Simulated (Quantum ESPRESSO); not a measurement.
# Band extrema and thermoelectric coefficients of SrZrO3, part 2 of 7

How do electrons and holes move in SrZrO3? Find the band edges, their curvature and the transport coefficients against doping.

Quantum ESPRESSO 7.5; DFT PBEsol, scalar-relativistic, plane waves, GBRV ultrasoft pseudopotentials.

So far, gap on the ground-state mesh (eV): step 2 (a first look on a coarse mesh) 3.23.

### 3. Relaxing the structure

Band edges move by tens of meV for each per cent of volume, so cell and ions are relaxed before anything is read from the bands.

Contents of relax.in:

```
 &control
    calculation='vc-relax',
    prefix='x',
    outdir='./tmp',
    pseudo_dir='./pseudo',
    tprnfor=.true.,
    tstress=.true.,
    forc_conv_thr=2.0d-05,
    etot_conv_thr=1.0d-07,
    nstep=40,
 /
 &system
    ibrav=0,
    nat=10,
    ntyp=3,
    ecutwfc=45.0,
    ecutrho=270.0,
    occupations='fixed',
    nbnd=42,
 /
 &electrons
    conv_thr=1.0d-11,
    mixing_beta=0.7,
    electron_maxstep=100,
 /
 &ions
 /
 &cell
    press_conv_thr=0.1,
 /
ATOMIC_SPECIES
 Sr     87.6200  Sr.upf
 Zr     91.2240  Zr.upf
 O      15.9990  O.upf
CELL_PARAMETERS angstrom
     5.782965880    0.000000000    0.000000000
     0.000000000    5.782965880    0.000000000
     0.000000000    0.000000000    4.185185490
ATOMIC_POSITIONS crystal
 Sr     0.000000000   0.500000000   0.000000000
 Sr     0.500000000   0.000000000   0.000000000
 Zr     0.500000000   0.500000000   0.500000000
 Zr     0.000000000   0.000000000   0.500000000
 O      0.500000000   0.500000000   0.000000000
 O      0.000000000   0.000000000   0.000000000
 O      0.804274650   0.695725350   0.500000000
 O      0.195725350   0.304274650   0.500000000
 O      0.304274650   0.804274650   0.500000000
 O      0.695725350   0.195725350   0.500000000
K_POINTS automatic
 4 4 6 0 0 0
```

Command:

```
$ OMP_NUM_THREADS=1 mpirun -n 4 pw.x -nk 4 -in relax.in > relax.out
```

What it wrote:

```text
[banner, memory and clock lines left out]
Program PWSCF v.7.5

     Message from routine setup:
     using ibrav=0 with symmetry is DISCOURAGED, use correct ibrav instead

     G-vector sticks info

     bravais-lattice index     =            0
     lattice parameter (alat)  =      10.9282  a.u.
     unit-cell volume          =     944.5231 (a.u.)^3
     number of atoms/cell      =           10
     number of atomic types    =            3
     number of electrons       =        80.00
     number of Kohn-Sham states=           42
     kinetic-energy cutoff     =      45.0000  Ry
     charge density cutoff     =     270.0000  Ry
     scf convergence threshold =      1.0E-11
     mixing beta               =       0.7000
     number of iterations used =            8  plain     mixing
     energy convergence thresh.=      1.0E-07
     force convergence thresh. =      2.0E-05
     press convergence thresh. =      1.0E-01
     Exchange-correlation= SLA  PW   PSX  PSC
                           (   1   4  10   8   0   0   0)
     nstep                     =           40

     celldm(1)=  10.928222  celldm(2)=   0.000000  celldm(3)=   0.000000
     celldm(4)=   0.000000  celldm(5)=   0.000000  celldm(6)=   0.000000

     crystal axes: (cart. coord. in units of alat)
               a(1) = (   1.000000   0.000000   0.000000 )
               a(2) = (   0.000000   1.000000   0.000000 )
               a(3) = (   0.000000   0.000000   0.723709 )

     reciprocal axes: (cart. coord. in units 2 pi/alat)
               b(1) = (  1.000000  0.000000  0.000000 )
               b(2) = (  0.000000  1.000000  0.000000 )
               b(3) = (  0.000000  0.000000  1.381771 )

     PseudoPot. # 1 for Sr read from file:
     ./pseudo/Sr.upf
     Pseudo is Ultrasoft + core correction, Zval = 10.0
     Using radial grid of  883 points,  6 beta functions with:
                l(1) =   0
                l(2) =   0
                l(3) =   1
                l(4) =   1
                l(5) =   2
                l(6) =   2
     Q(r) pseudized with  6 coefficients,  rinner =    1.400   1.400   1.400
                                                       1.400   1.400

     PseudoPot. # 2 for Zr read from file:
     ./pseudo/Zr.upf
     Pseudo is Ultrasoft + core correction, Zval = 12.0
     Using radial grid of  887 points,  6 beta functions with:
                l(1) =   0
                l(2) =   0
                l(3) =   1
                l(4) =   1
                l(5) =   2
                l(6) =   2
     Q(r) pseudized with  6 coefficients,  rinner =    1.200   1.200   1.200
                                                       1.200   1.200

     PseudoPot. # 3 for O  read from file:
     ./pseudo/O.upf
     Pseudo is Ultrasoft + core correction, Zval =  6.0
     Using radial grid of  737 points,  5 beta functions with:
                l(1) =   0
                l(2) =   0
                l(3) =   1
                l(4) =   1
[...]
Q(r) pseudized with  8 coefficients,  rinner =    0.900   0.900   0.900
                                                       0.900   0.900

     atomic species   valence    mass     pseudopotential
     Sr               10.00    87.62000     Sr( 1.00)
     Zr               12.00    91.22400     Zr( 1.00)
     O                 6.00    15.99900     O ( 1.00)

     16 Sym. Ops., with inversion, found ( 8 have fractional translation)

   Cartesian axes

     site n.     atom                  positions (alat units)
         1        Sr     tau(   1) = (   0.0000000   0.5000000   0.0000000  )
         2        Sr     tau(   2) = (   0.5000000   0.0000000   0.0000000  )
         3        Zr     tau(   3) = (   0.5000000   0.5000000   0.3618546  )
         4        Zr     tau(   4) = (   0.0000000   0.0000000   0.3618546  )
         5        O      tau(   5) = (   0.5000000   0.5000000   0.0000000  )
         6        O      tau(   6) = (   0.0000000   0.0000000   0.0000000  )
         7        O      tau(   7) = (   0.8042746   0.6957254   0.3618546  )
         8        O      tau(   8) = (   0.1957253   0.3042746   0.3618546  )
         9        O      tau(   9) = (   0.3042746   0.8042746   0.3618546  )
        10        O      tau(  10) = (   0.6957254   0.1957253   0.3618546  )

     number of k points=    24
                       cart. coord. in units 2pi/alat
        k(    1) = (   0.0000000   0.0000000   0.0000000), wk =   0.0208333
        k(    2) = (   0.0000000   0.0000000   0.2302951), wk =   0.0416667
        k(    3) = (   0.0000000   0.0000000   0.4605902), wk =   0.0416667
        k(    4) = (   0.0000000   0.0000000  -0.6908853), wk =   0.0208333
        k(    5) = (   0.0000000   0.2500000   0.0000000), wk =   0.0833333
        k(    6) = (   0.0000000   0.2500000   0.2302951), wk =   0.1666667
        k(    7) = (   0.0000000   0.2500000   0.4605902), wk =   0.1666667
        k(    8) = (   0.0000000   0.2500000  -0.6908853), wk =   0.0833333
        k(    9) = (   0.0000000  -0.5000000   0.0000000), wk =   0.0416667
        k(   10) = (   0.0000000  -0.5000000   0.2302951), wk =   0.0833333
        k(   11) = (   0.0000000  -0.5000000   0.4605902), wk =   0.0833333
        k(   12) = (   0.0000000  -0.5000000  -0.6908853), wk =   0.0416667
        k(   13) = (   0.2500000   0.2500000   0.0000000), wk =   0.0833333
        k(   14) = (   0.2500000   0.2500000   0.2302951), wk =   0.1666667
        k(   15) = (   0.2500000   0.2500000   0.4605902), wk =   0.1666667
        k(   16) = (   0.2500000   0.2500000  -0.6908853), wk =   0.0833333
[...]
Dense  grid:    70825 G-vectors     FFT dimensions: (  60,  60,  45)

     Smooth grid:    38469 G-vectors     FFT dimensions: (  48,  48,  36)

     Check: negative core charge=   -0.000003

     Initial potential from superposition of free atoms

     starting charge      79.9345, renormalised to      80.0000

     negative rho (up, down):  2.498E-01 0.000E+00
     Starting wfcs are   76 randomized atomic wfcs

     per-process dynamical memory:    87.7 Mb

     Self-consistent Calculation

     iteration #  1     ecut=    45.00 Ry     beta= 0.70
     Davidson diagonalization with overlap
     ethr =  1.00E-02,  avg # of iterations =  2.0

     negative rho (up, down):  2.565E-01 0.000E+00

     total energy              =    -531.67233704 Ry
     estimated scf accuracy    <       3.27769895 Ry

     iteration #  2     ecut=    45.00 Ry     beta= 0.70
     Davidson diagonalization with overlap
     ethr =  4.10E-03,  avg # of iterations =  4.4

     negative rho (up, down):  2.585E-01 0.000E+00

[...]
k(   19) = (   0.2518614  -0.5037228   0.4623945), wk =   0.1666667
        k(   20) = (   0.2518614  -0.5037228  -0.6935918), wk =   0.0833333
        k(   21) = (  -0.5037228  -0.5037228   0.0000000), wk =   0.0208333
        k(   22) = (  -0.5037228  -0.5037228   0.2311973), wk =   0.0416667
        k(   23) = (  -0.5037228  -0.5037228   0.4623945), wk =   0.0416667
        k(   24) = (  -0.5037228  -0.5037228  -0.6935918), wk =   0.0208333

     Dense  grid:    69441 G-vectors     FFT dimensions: (  60,  60,  45)

     Smooth grid:    37805 G-vectors     FFT dimensions: (  48,  48,  36)

     Check: negative core charge=   -0.000003

     Initial potential from superposition of free atoms

     starting charge      79.9345, renormalised to      80.0000

[...]
Starting wfcs are   76 randomized atomic wfcs

     per-process dynamical memory:    88.2 Mb

     Self-consistent Calculation

[...]
total energy              =    -533.33876815 Ry
[...]
iteration # 10     ecut=    45.00 Ry     beta= 0.70
     Davidson diagonalization with overlap
     ethr =  1.17E-09,  avg # of iterations =  3.9

[...]
total energy              =    -533.33876855 Ry
     estimated scf accuracy    <       0.00000025 Ry

     iteration # 11     ecut=    45.00 Ry     beta= 0.70
     Davidson diagonalization with overlap
     ethr =  3.14E-10,  avg # of iterations =  2.0

[...]
total energy              =    -533.33876854 Ry
     estimated scf accuracy    <       0.00000007 Ry

     iteration # 12     ecut=    45.00 Ry     beta= 0.70
     Davidson diagonalization with overlap
     ethr =  8.84E-11,  avg # of iterations =  3.3

     negative rho (up, down):  2.643E-01 0.000E+00

     total energy              =    -533.33876856 Ry
     estimated scf accuracy    <          2.6E-09 Ry

     iteration # 13     ecut=    45.00 Ry     beta= 0.70
     Davidson diagonalization with overlap
     ethr =  3.23E-12,  avg # of iterations =  3.8

     negative rho (up, down):  2.643E-01 0.000E+00

     total energy              =    -533.33876856 Ry
     estimated scf accuracy    <          2.6E-09 Ry

     iteration # 14     ecut=    45.00 Ry     beta= 0.70
     Davidson diagonalization with overlap
     ethr =  3.23E-12,  avg # of iterations =  2.3

     negative rho (up, down):  2.643E-01 0.000E+00

     total energy              =    -533.33876856 Ry
     estimated scf accuracy    <          2.3E-10 Ry

     iteration # 15     ecut=    45.00 Ry     beta= 0.70
     Davidson diagonalization with overlap
     ethr =  2.84E-13,  avg # of iterations =  3.9

     negative rho (up, down):  2.643E-01 0.000E+00

     total energy              =    -533.33876856 Ry
     estimated scf accuracy    <          5.1E-11 Ry

     iteration # 16     ecut=    45.00 Ry     beta= 0.70
     Davidson diagonalization with overlap
     ethr =  1.00E-13,  avg # of iterations =  1.1

     negative rho (up, down):  2.643E-01 0.000E+00

     total energy              =    -533.33876856 Ry
     estimated scf accuracy    <          2.2E-11 Ry

     iteration # 17     ecut=    45.00 Ry     beta= 0.70
     Davidson diagonalization with overlap
     ethr =  1.00E-13,  avg # of iterations =  2.0

     negative rho (up, down):  2.643E-01 0.000E+00

     End of self-consistent calculation

[...]
k = 0.0000 0.0000 0.2312 (  4757 PWs)   bands (ev):

[...]
k = 0.0000 0.0000 0.4624 (  4717 PWs)   bands (ev):

[...]
k = 0.0000 0.0000-0.6936 (  4720 PWs)   bands (ev):

[...]
k = 0.0000 0.2519 0.0000 (  4759 PWs)   bands (ev):

[...]
k = 0.0000 0.2519 0.2312 (  4738 PWs)   bands (ev):

[...]
k = 0.0000 0.2519 0.4624 (  4717 PWs)   bands (ev):

[...]
k = 0.0000 0.2519-0.6936 (  4724 PWs)   bands (ev):

[...]
k = 0.0000-0.5037 0.0000 (  4708 PWs)   bands (ev):

[...]
k = 0.0000-0.5037 0.2312 (  4726 PWs)   bands (ev):

[...]
k = 0.0000-0.5037 0.4624 (  4738 PWs)   bands (ev):

[...]
k = 0.0000-0.5037-0.6936 (  4712 PWs)   bands (ev):

[...]
k = 0.2519 0.2519 0.0000 (  4722 PWs)   bands (ev):

[...]
k = 0.2519 0.2519 0.2312 (  4725 PWs)   bands (ev):

[...]
k = 0.2519 0.2519 0.4624 (  4729 PWs)   bands (ev):

[...]
k = 0.2519 0.2519-0.6936 (  4720 PWs)   bands (ev):

[...]
k = 0.2519-0.5037 0.0000 (  4702 PWs)   bands (ev):

[...]
13.2597  13.2597

          k = 0.2519-0.5037 0.2312 (  4718 PWs)   bands (ev):

[...]
13.7265  13.7265

          k = 0.2519-0.5037 0.4624 (  4728 PWs)   bands (ev):

[...]
14.6329  14.6329

          k = 0.2519-0.5037-0.6936 (  4720 PWs)   bands (ev):

[...]
14.7300  14.7300

          k =-0.5037-0.5037 0.0000 (  4744 PWs)   bands (ev):

[...]
13.0580  13.0580

          k =-0.5037-0.5037 0.2312 (  4716 PWs)   bands (ev):

[...]
13.5885  13.5885

          k =-0.5037-0.5037 0.4624 (  4740 PWs)   bands (ev):

[...]
-5.2489  -5.2489  -4.8879  -4.8879  -4.4764  -4.4764   5.5098   5.5098
     5.5202   5.5202   6.1002   6.1002   6.9988   6.9988   7.4304   7.4304
     7.7830   7.7830   8.0754   8.0754   8.6513   8.6513   8.9477   8.9477
    14.6169  14.6169

          k =-0.5037-0.5037-0.6936 (  4712 PWs)   bands (ev):

   -37.4664 -37.4664 -23.2289 -23.2289 -15.9905 -15.9905 -15.9718 -15.9718
   -15.6649 -15.6649  -6.7648  -6.7648  -6.5535  -6.5535  -6.2961  -6.2961
    -5.2662  -5.2662  -4.8612  -4.8612  -4.3233  -4.3233   5.2404   5.2404
     5.4363   5.4363   5.5185   5.5185   6.8679   6.8679   7.4077   7.4077
     7.9845   7.9845   8.1301   8.1301   8.6109   8.6109   9.0456   9.0456
    14.7423  14.7423

     highest occupied, lowest unoccupied level (ev):     9.2583   12.5171

!    total energy              =    -533.33876856 Ry
     estimated scf accuracy    <          4.5E-14 Ry

     The total energy is the sum of the following terms:
     one-electron contribution =    -108.97693257 Ry
     hartree contribution      =      99.46526585 Ry
     xc contribution           =    -115.46809367 Ry
     ewald contribution        =    -408.35900817 Ry

     convergence has been achieved in  17 iterations

     negative rho (up, down):  2.643E-01 0.000E+00

     Forces acting on atoms (cartesian axes, Ry/au):

[...]
atom    3 type  2   force =     0.00000000    0.00000000   -0.00000000
     atom    4 type  2   force =     0.00000000    0.00000000   -0.00000000
     atom    5 type  3   force =     0.00000000    0.00000000    0.00000000
     atom    6 type  3   force =     0.00000000    0.00000000    0.00000000
     atom    7 type  3   force =    -0.00000635    0.00000635   -0.00000000
     atom    8 type  3   force =     0.00000635   -0.00000635   -0.00000000
     atom    9 type  3   force =    -0.00000635   -0.00000635    0.00000000
     atom   10 type  3   force =     0.00000635    0.00000635    0.00000000

     Total force =     0.000018     Total SCF correction =     0.000000

     Computing stress (Cartesian axis) and pressure

     negative rho (up, down):  2.643E-01 0.000E+00
          total   stress  (Ry/bohr**3)                   (kbar)     P=        0.13
   0.00000076   0.00000000   0.00000000            0.11        0.00        0.00
   0.00000000   0.00000076   0.00000000            0.00        0.11        0.00
   0.00000000   0.00000000   0.00000112            0.00        0.00        0.16

     XML data file, charge density, pseudopotentials, collected wavefunctions
```

The job ended after 6.9 min (4 MPI ranks of Arm Neoverse V1, shared host; peak memory 0.2 GiB; 28 min of CPU time).

Step by step:

| step | energy less that of the first step (eV) | largest force (eV/Å) | volume (Å³) |
| --- | --- | --- | --- |
| 1 | 0.0000 | 0.0548 | 139.96 |
| 2 | -0.0171 | 0.0868 | 138.17 |
| 3 | -0.0185 | 0.0891 | 137.73 |
| 4 | -0.0196 | 0.0825 | 137.51 |
| 5 | -0.0210 | 0.0688 | 137.34 |
| 6 | -0.0228 | 0.0450 | 137.22 |
| 7 | -0.0243 | 0.0045 | 137.20 |
| 8 | -0.0244 | 0.0016 | 137.29 |
| 9 | -0.0244 | 0.0010 | 137.36 |
| 10 | -0.0244 | 0.0003 | 137.36 |
| 11 | -0.0229 | 0.0002 | 137.36 |

| conventional cell, symmetrised | before | after | change |
| --- | --- | --- | --- |
| a (Å) | 5.783 | 5.740 | -0.7 % |
| b (Å) | 5.783 | 5.740 | -0.7 % |
| c (Å) | 4.185 | 4.169 | -0.4 % |
| volume (Å³/atom) | 14.00 | 13.74 | -1.9 % |

The atoms that moved most (Å, as changes of fractional coordinates times the final cell):

| atom | dx | dy | dz | length |
| --- | --- | --- | --- | --- |
| O7 | 0.025 | -0.025 | 0.000 | 0.035 |
| O8 | -0.025 | 0.025 | 0.000 | 0.035 |
| O10 | -0.025 | -0.025 | 0.000 | 0.035 |
| O9 | 0.025 | 0.025 | 0.000 | 0.035 |

Numbers from this step:

| Quantity | Value |
| --- | --- |
| free energy | -7256.4436 eV |
| energy per atom | -725.6444 eV |
| volume per atom | 13.74 Å³ |
| pressure | 0.01267 GPa |
| gap on the ground-state mesh | 3.259 eV |

The relaxation ends with a largest force of 2.3e-4 eV/Å.

(Part 2 of 7 ends here.)

[Launcher and loader lines and one remark on files are left out of these logs.]

[Logs are printed without paths, hosts, clocks, repeated set-up lines and the standing remarks that a program may print on its own settings, such as how far it seeks lower states.]

[Hosts, paths, dates, database ids (printed as entryN), source tags and the programs' standing remarks are cut or masked in the printed files.]
